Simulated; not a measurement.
# BiOBr (P4/nmm): a band-gap study from LDA to G0W0 at the band limit, part 2 of 2

Wanted: the gap of BiOBr (P4/nmm) by functionals, hybrids and G0W0, carried to the basis limit, with what remains uncertain.

Density functionals, hybrids, G0W0, plane waves, PAW. Known limits of the many-body steps: not at the basis limit; no spin-orbit coupling.

So far. Step 7 (G0W0, 6×6×4 mesh, 736 empty bands, screening to 190 eV …): Against the run with 6×6×4 mesh, 324 empty bands, screening to 110 eV, hard PAW files, the gap moves by +0.13 eV. Step 8 (G0W0, 6×6×4 mesh, 1247 empty bands, screening to 270 …): Against the run with 6×6×4 mesh, 736 empty bands, screening to 190 eV, hard PAW files, the gap moves by +0.06 eV.

The database entry behind the starting cell differs from later determinations by our own check (0.1 to 0.3 % short, probably kX units), so it need not match the best structure at ambient conditions.

In doubt: masses and optical values from hybrid runs of this build are listed as unsure (step 10), which bears on the screening that GW takes from such a start.

**8. G0W0, 6×6×4 mesh, 1247 empty bands, screening to 270 eV, hard PAW files (continued)**

Limits: finite bands, cutoff and mesh; no spin-orbit coupling. v1 is the top filled band, c1 the lowest empty one. Levels before and after the correction, in eV, zero at the valence-band top of each column:

|  | conduction bottom | valence top |
| --- | --- | --- |
| Kohn-Sham | 2.12 | 0.00 |
| G0W0 | 3.20 | 0.00 |

|  | level | occupation | energy (eV) |
| --- | --- | --- | --- |
| Kohn-Sham | (0 0 -0.5) v2 | 2 | -0.408 |
| Kohn-Sham | (0 0 -0.5) v1 | 2 | -0.104 |
| Kohn-Sham | (0 0 -0.5) c1 | 0 | 2.117 |
| Kohn-Sham | (0 0 -0.5) c2 | 0 | 2.397 |
| Kohn-Sham | (0 0.333 -0.5) v2 | 2 | -0.354 |
| Kohn-Sham | (0 0.333 -0.5) v1 | 2 | 0.000 |
| Kohn-Sham | (0 0.333 -0.5) c1 | 0 | 4.188 |
| Kohn-Sham | (0 0.333 -0.5) c2 | 0 | 4.352 |
| G0W0 | (0 0 -0.5) v2 | 2 | -0.633 |
| G0W0 | (0 0 -0.5) v1 | 2 | -0.309 |
| G0W0 | (0 0 -0.5) c1 | 0 | 3.197 |
| G0W0 | (0 0 -0.5) c2 | 0 | 3.592 |
| G0W0 | (0 0.333 -0.5) v2 | 2 | -0.604 |
| G0W0 | (0 0.333 -0.5) v1 | 2 | 0.000 |
| G0W0 | (0 0.333 -0.5) c1 | 0 | 5.382 |
| G0W0 | (0 0.333 -0.5) c2 | 0 | 5.552 |

How the two edges are built up, in eV (the quasiparticle level is the starting level plus Σx plus Σc less Vxc):

| run | edge | start | Σx | Σc | Vxc | Z | QP |
| --- | --- | --- | --- | --- | --- | --- | --- |
| 370 bands | valence top | 9.15 | -21.02 | 2.30 | -18.43 | 0.76 | 8.86 |
| 370 bands | conduction bottom | 11.27 | -9.87 | -3.43 | -13.90 | 0.81 | 11.86 |
| 782 bands | valence top | 9.15 | -21.02 | 2.03 | -18.43 | 0.76 | 8.59 |
| 782 bands | conduction bottom | 11.27 | -9.87 | -3.57 | -13.90 | 0.81 | 11.73 |
| 1293 bands | valence top | 9.15 | -21.02 | 1.91 | -18.43 | 0.76 | 8.47 |
| 1293 bands | conduction bottom | 11.27 | -9.87 | -3.63 | -13.90 | 0.81 | 11.66 |

**9. G0W0@LDA, 8×8×4 mesh, 324 empty bands, screening to 110 eV, hard PAW files**

A second mesh at equal bands and cutoff isolates the sampling error. Bands and cutoff differ from the step before, so it is read against an earlier run that matches them.

File input.yaml:

```yaml
crystal:
  lattice:
    - [3.916, 0.0, 0.0]
    - [0.0, 3.916, 0.0]
    - [0.0, 0.0, 8.077]
  atoms:
    - { symbol: Bi, position: [0.0, 0.5, 0.154] }
    - { symbol: Bi, position: [0.5, 0.0, 0.846] }
    - { symbol: Br, position: [0.0, 0.5, 0.653] }
    - { symbol: Br, position: [0.5, 0.0, 0.347] }
    - { symbol: O, position: [0.0, 0.0, 0.0] }
    - { symbol: O, position: [0.5, 0.5, 0.0] }
kpoints:
  mp_grid: { grid: [8, 8, 4] }
hamiltonian:
  xc: lda
  pseudopotentials: { kind: paw, source: dft }
scf:
  occupations: { method: fixed }
gw:
  n_empty_bands: 324
  ecut_chi: 110.0
  qp_bands: [v2, c2]
  qp_kpoints: band_edges
  screening: { model: contour_deformation }
```

Launch:

```console
$ dft run input.yaml --threads 4 --pin off --max-ram 138240MiB --backend cuda --events-out ev --progress --plain --runs-dir out --devices 1 --max-vram 26GiB
```

Wall time 4.7 min (1 × NVIDIA H100 80GB HBM3 (shared by 3 runs) with 4 threads of AMD EPYC 7R13 (Zen 3), shared host); peak memory 4.5 GiB; 8.9 min of CPU time.

This step gave:

| Item | Value |
| --- | --- |
| bands summed | 370 |
| RPA ε∞ on this mesh (eigenvalues) | 5.425, 7.322, 7.322 |
| plane waves in the screening matrix | 345 |
| G0W0 gap on the mesh | 2.962 eV |
| k of the valence top | 0, 0.375, -0.5 |
| k of the conduction bottom | 0, 0, -0.5 |
| starting gap on the mesh | 2.063 eV |
| least direct G0W0 gap on the computed points | 3.364 eV |

Against the run with 6×6×4 mesh, 324 empty bands, screening to 110 eV, hard PAW files, the gap moves by −0.04 eV, while the start moved by −0.05 eV. A band edge is found at another k point on this mesh.

**10. G0W0@HSE06, 6×6×4 mesh, 736 empty bands, screening to 190 eV, hard PAW files**

One-shot GW remembers its start. Another functional's orbitals and levels show by how much. Bands and cutoff differ from the step before, so it is read against an earlier run that matches them.

This step: G0W0 on HSE06, plane waves, PAW.

Changes to input.yaml since step 9:

```diff
@@ -13,5 +13,5 @@
 kpoints:
-  mp_grid: { grid: [8, 8, 4] }
+  mp_grid: { grid: [6, 6, 4] }
 hamiltonian:
-  xc: lda
+  xc: hse06
   pseudopotentials: { kind: paw, source: dft }
@@ -20,4 +20,4 @@
 gw:
-  n_empty_bands: 324
-  ecut_chi: 110.0
+  n_empty_bands: 736
+  ecut_chi: 190.0
   qp_bands: [v2, c2]
```

Run time: 11 min. Hardware: 1 × NVIDIA H100 80GB HBM3 (shared by 3 runs) with 4 threads; peak memory 14 GiB.

This step gave:

```
bands summed                                 : 782
RPA ε∞ on this mesh (eigenvalues)            : 4.240, 5.464, 5.464
plane waves in the screening matrix          : 743
G0W0 gap on the mesh                         : 3.575 eV
k of the valence top                         : 0, 0.3333, -0.5
k of the conduction bottom                   : 0, 0, -0.5
starting gap on the mesh                     : 3.101 eV
least direct G0W0 gap on the computed points : 3.954 eV
```

Against the run with 6×6×4 mesh, 736 empty bands, screening to 190 eV, hard PAW files on LDA, the gap moves by +0.44 eV, while the start moved by +0.98 eV.

**11. The ladder**

Times are wall times on 1 × NVIDIA H100 80GB HBM3 (shared by 3 runs) with 4 threads of AMD EPYC 7R13 (Zen 3), shared host. The host was busy with other work, so they are no guide to cost. G0W0 rows are gaps on the mesh, lowered by the amount that the mesh misses the start's edges, a rough step that assumes the same correction there.

| level | gap (eV) | least direct gap (eV) | time |
| --- | --- | --- | --- |
| LDA | 2.05 | 2.22 | 16 s |
| LDA+SOC | 1.70 | 1.84 | 8.1 s |
| HSE06 | 3.04 | 3.28 | 19 s |
| HSE06+SOC | 2.68 | 2.86 | 51 s |
| G0W0@LDA (324 empty bands, hard PAW) | 2.93 | - | 2.5 min |
| G0W0@LDA (736 empty bands, hard PAW) | 3.06 | - | 5.2 min |
| G0W0@LDA (1247 empty bands, hard PAW) | 3.13 | - | 9.1 min |
| G0W0@LDA (324 empty bands, 8×8×4, hard PAW) | 2.94 | - | 4.7 min |
| G0W0@HSE06 (736 empty bands, hard PAW) | 3.51 | - | 11 min |

**12. Adding up the best estimate**

| term | eV | running total (eV) |
| --- | --- | --- |
| G0W0 on the mesh, top rung | 3.197 | 3.197 |
| to the limit, by a line in one over the bands through the two top rungs | +0.093 | 3.291 |
| band edges off the mesh (read on other files, so rough) | −0.072 | 3.219 |
| spin-orbit change, from LDA | −0.342 | 2.877 |

Changes that are not added in, each against a run with equal bands and cutoff:

| change | eV |
| --- | --- |
| start HSE06 | +0.44 |

**13. Outcome**

| Item | Value |
| --- | --- |
| LDA gap | 2.05 eV, indirect |
| HSE06 | 3.04 eV |
| G0W0, top rung on the mesh | 3.20 eV |
| best estimate, G0W0@LDA with spin-orbit change | 2.88 eV |
| GW settings of the top rung | 6×6×4 mesh, 1247 empty bands, screening to 270 eV, hard PAW files |
| known limits | one-shot GW, static lattice |

In words: The best estimate for G0W0@LDA is 2.88 eV, indirect by LDA+SOC, against 1.70 eV at the start (both with spin-orbit coupling). The pair of rungs below gives a limit −0.03 eV away. The term for edges off the mesh assumes that the correction there equals that on the mesh, which is rough. Of the changes left open the largest, +0.44 eV, comes from starting at HSE06. Among the functionals HSE06 comes nearest: −0.18 eV from the estimate without its spin-orbit term (3.22 eV). All runs took 35 min, 95 % of it in G0W0.

[Paths, hosts, dates, memory and timing lines, banners, echoed tables and standing remarks are left out of the program output.]

[Logs are printed without paths, hosts, clocks, repeated set-up lines and the standing remarks that a program may print on its own settings, such as how far it seeks lower states.]

[Runs of the session that timed out or met a known fault of the program may be left out.]

[Cells called generated may have been cut or substituted from an entry of the Crystallography Open Database or the Materials Project.]

[Hosts, paths, dates, database ids (printed as entryN), source tags and the programs' standing remarks are cut or masked in the printed files.]
